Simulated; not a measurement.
# AlN (F-43m): modes against biaxial strain in the (001) plane, part 2 of 2

Wanted: the shifts of the zone-centre modes of AlN (F-43m) with strain.

DFT LDA, scalar-relativistic, plane waves, PAW; PAW set soft_1.

So far, highest optical mode at the zone centre (no LO-TO term) (cm⁻¹): step 4 (zone-centre response at rest) 665; step 6 (strain 4 %) 644.

### 7. Relaxation of a member: biaxial strain of -4 % in the (001) plane (continued)

Relaxation path:

| step | energy less that of the first step (eV) | largest force component (eV/Å) | pressure (GPa) | volume (Å³) |
| --- | --- | --- | --- | --- |
| 1 | 0.0000 | 0.0000 | 11.47 | 19.44 |
| 2 | -0.0013 | 0.0000 | 10.22 | 19.53 |
| 3 | -0.0016 | 0.0000 | 9.11 | 19.61 |
| 4* | -0.0020 | 0.0000 | 9.16 | 19.61 |
| 5 | -0.0020 | 0.0000 | 9.10 | 19.62 |
| 6* | -0.0020 | 0.0000 | 9.10 | 19.62 |

Relaxation steps marked * repeat the geometry before them on a plane-wave basis chosen anew for their cell, so energy and pressure can jump there.

Forces are held to the 8 operations that the run works with; a distortion that breaks them can't arise in this run.

| conventional cell, symmetrised | before | after | change |
| --- | --- | --- | --- |
| a (Å) | 2.948 | 2.948 | -0.0 % |
| b (Å) | 2.948 | 2.948 | -0.0 % |
| c (Å) | 4.476 | 4.516 | +0.9 % |
| volume (Å³/atom) | 9.72 | 9.81 | +0.9 % |

Final coordinates:

```xyz
2
Lattice="0.0000 2.0842 2.2581 2.0842 0.0000 2.2581 2.0842 2.0842 0.0000" Properties=species:S:1:pos:R:3 pbc="T T T"
N     1.0421    1.0421    1.1291
Al    0.0000    0.0000    0.0000
```

This step gave:

| Property | Result |
| --- | --- |
| pressure | 9.104 GPa |
| gap on the k-mesh | 2.987 eV |
| volume per atom | 9.809 Å³ |

The forces vanish by symmetry.

### 8. Zone-centre modes of the member: biaxial strain of -4 % in the (001) plane

The zone-centre modes follow for biaxial strain of -4 % in the (001) plane, with the response to a field.

The input, input.yaml:

```yaml
crystal:
  lattice:
    - [0.0, 2.0842027838, 2.2581160281]
    - [2.0842027838, 0.0, 2.2581160281]
    - [2.0842027838, 2.0842027838, 0.0]
  atoms:
    - { symbol: "N", position: [0.25, 0.25, 0.25] }
    - { symbol: Al, position: [0.0, 0.0, 0.0] }
kpoints:
  mp_grid: { grid: [12, 12, 12] }
hamiltonian:
  xc: lda
  pseudopotentials: { kind: paw, paw: { folder: soft_1 }, xc_functional: pbe }
scf:
  occupations: { method: fixed }
output:
  eigenvalues: true
phonons:
  method: dfpt
  dielectric: true
  rigid_motions: translations
```

Started as:

```
dft run input.yaml --threads 4 --pin off --max-ram 10240MiB --backend cpu --events-out ev --progress --plain --runs-dir out
```

Wall time 13 s (4 threads of Intel Xeon Platinum 8559C (Emerald Rapids), shared host); peak memory 0.77 GiB; 47 s of CPU time.

Numbers from this step:

| Property | Result |
| --- | --- |
| sum-rule residual before enforcement | 1.09e-4 eV/Å² |
| miss of the charge sum rule | 8.61e-6 e |
| highest optical mode at the zone centre (no LO-TO term) | 728.4 cm⁻¹ |
| lowest optical zone-centre mode | 684.2 cm⁻¹ |
| mean high-frequency dielectric constant | 4.508 |
| largest Born charge (third of the trace) | -2.553 e |
| mean static dielectric constant | 8.143 |
| top of the zone-centre spectrum with the field | 967.5 cm⁻¹ |

Without the LO-TO term. Patterns of degenerate modes are one choice out of their space. The modes at Γ (shares of kinetic energy by element, %):

| mode | frequency (cm⁻¹) | symmetry | N % | Al % |
| --- | --- | --- | --- | --- |
| 1 | 0.0 | acoustic | 34 | 66 |
| 2 | 0.0 | acoustic | 34 | 66 |
| 3 | 0.0 | acoustic | 34 | 66 |
| 4 | 684.2 | E | 66 | 34 |
| 5 | 684.2 | E | 66 | 34 |
| 6 | 728.4 | B2 | 66 | 34 |

Transverse modes. Lines of the infrared spectrum (strongest = 100):

```csv
position (cm⁻¹),label,relative intensity
684,E,100
728,B2,52
```

Without the LO-TO term the lowest optical mode is real, 684 cm⁻¹, and the highest lies at 728.4 cm⁻¹.

Between step 4 and this run (strain -4 %) the value for the highest optical mode at the zone centre (no LO-TO term) moves from 665 cm⁻¹ to 728 cm⁻¹ (+10 %).

### 9. The series together

The members are set side by side, also those not shown above.

Stress is positive in compression; energies are extrapolated to zero smearing, and E0 is that at rest; the axis is the normal of the plane; the edges not held and the atoms are relaxed in each cell. State of the crystal along the series:

```csv
strain (%),in-plane stress (GPa),free strain along [001] (%),E - E0 (meV/atom),gap on mesh (eV),ε∞ along the axis,"ε∞ across the axis, mean",ε0 along the axis,"ε0 across the axis, mean","largest Born charge in size, a third of the trace (e)","top mode with the field, highest of q along x, y and z (cm⁻¹)"
-4,13.65,4.011,32.79,2.987,4.497,4.513,7.932,8.249,2.553,967.5
-3,9.771,3.078,17.87,3.054,4.497,4.517,8.011,8.259,2.549,950.7
-2,6.214,2.101,7.695,3.12,4.504,4.523,8.107,8.28,2.546,934.2
-1,2.965,1.076,1.866,3.188,4.518,4.53,8.222,8.312,2.544,918.1
0,8.80e-4,0,0,3.25,4.539,4.539,8.357,8.357,2.544,902.3
1,-2.693,-1.133,1.741,3.125,4.567,4.55,8.514,8.414,2.546,897.3
2,-5.133,-2.33,6.748,3.01,4.603,4.563,8.698,8.486,2.551,892.7
3,-7.34,-3.594,14.7,2.908,4.646,4.579,8.913,8.574,2.557,888.5
4,-9.33,-4.929,25.26,2.819,4.695,4.597,9.163,8.681,2.567,884.7
```

Without the LO-TO term; optical modes are counted from below at rest and tracked from member to member by their patterns, and modes that stay within 0.3 cm⁻¹ of each other stand once; labels, where given, are those at rest; the edges not held and the atoms are relaxed in each cell. Optical modes along the series:

| strain (%) | optical mode 1 T2, singlet (cm⁻¹) | optical mode 2 T2, doublet (cm⁻¹) |
| --- | --- | --- |
| -4 | 728.4 | 684.2 |
| -3 | 712.2 | 679.6 |
| -2 | 696.3 | 674.9 |
| -1 | 680.5 | 670 |
| 0 | 665 | 665 |
| 1 | 649.5 | 659.8 |
| 2 | 634.2 | 654.6 |
| 3 | 618.8 | 649.3 |
| 4 | 603.3 | 643.8 |

Value and slope at zero strain of a cubic (a lower polynomial where under five rows exist) through the rows within 2 % of rest. Slopes at rest:

```csv
mode,frequency (cm⁻¹),shift per percent of strain (cm⁻¹),shift per GPa of compressive stress (cm⁻¹)
"optical mode 1 T2, singlet",665,-15.51,5.49
"optical mode 2 T2, doublet",665,-5.09,1.8
```

### 10. Outcome

```json
{
  "members": "9",
  "highest optical mode at the zone centre (no LO-TO term), at rest": "665.0 cm⁻¹",
  "biaxial modulus in the (001) plane": "283 GPa",
  "optical mode 1 T2, singlet, shift per percent": "-15.51 cm⁻¹",
  "optical mode 2 T2, doublet, shift per percent": "-5.09 cm⁻¹"
}
```

The stress changes by 2.83 GPa for each percent, a biaxial modulus of 283 GPa in the (001) plane. For each percent the free edge responds with -1.10 %. The strain lowers the symmetry: the level at 665.0 cm⁻¹ splits, into 728.4 and 684.2 cm⁻¹ at -4 %. The fastest shift in the table of slopes is -15.5 cm⁻¹ for each percent (optical mode 1 T2, singlet), or 5.5 cm⁻¹ for each GPa of compressive stress. For small strain, the measured shift of a line that Raman or infrared light can see, divided by its slope, estimates the stress, if the state of stress is of this kind. For infrared-active modes these slopes hold for the transverse lines; longitudinal ones carry the field and shift otherwise. These are harmonic frequencies at zero temperature: anharmonic shifts, linewidths and thermal expansion are left out. The PAW files were made for PBE; the program adapts parts of them to the functional of the run, but their partial waves stay those of PBE, an approximation that was not tested in this session. Only the zone centre was solved, so an instability at another wavevector cannot show here.

[Logs are printed without paths, hosts, clocks, repeated set-up lines and the standing remarks that a program may print on its own settings, such as how far it seeks lower states.]

[Hosts, paths, dates, database ids (printed as entryN), source tags and the programs' standing remarks are cut or masked in the printed files.]
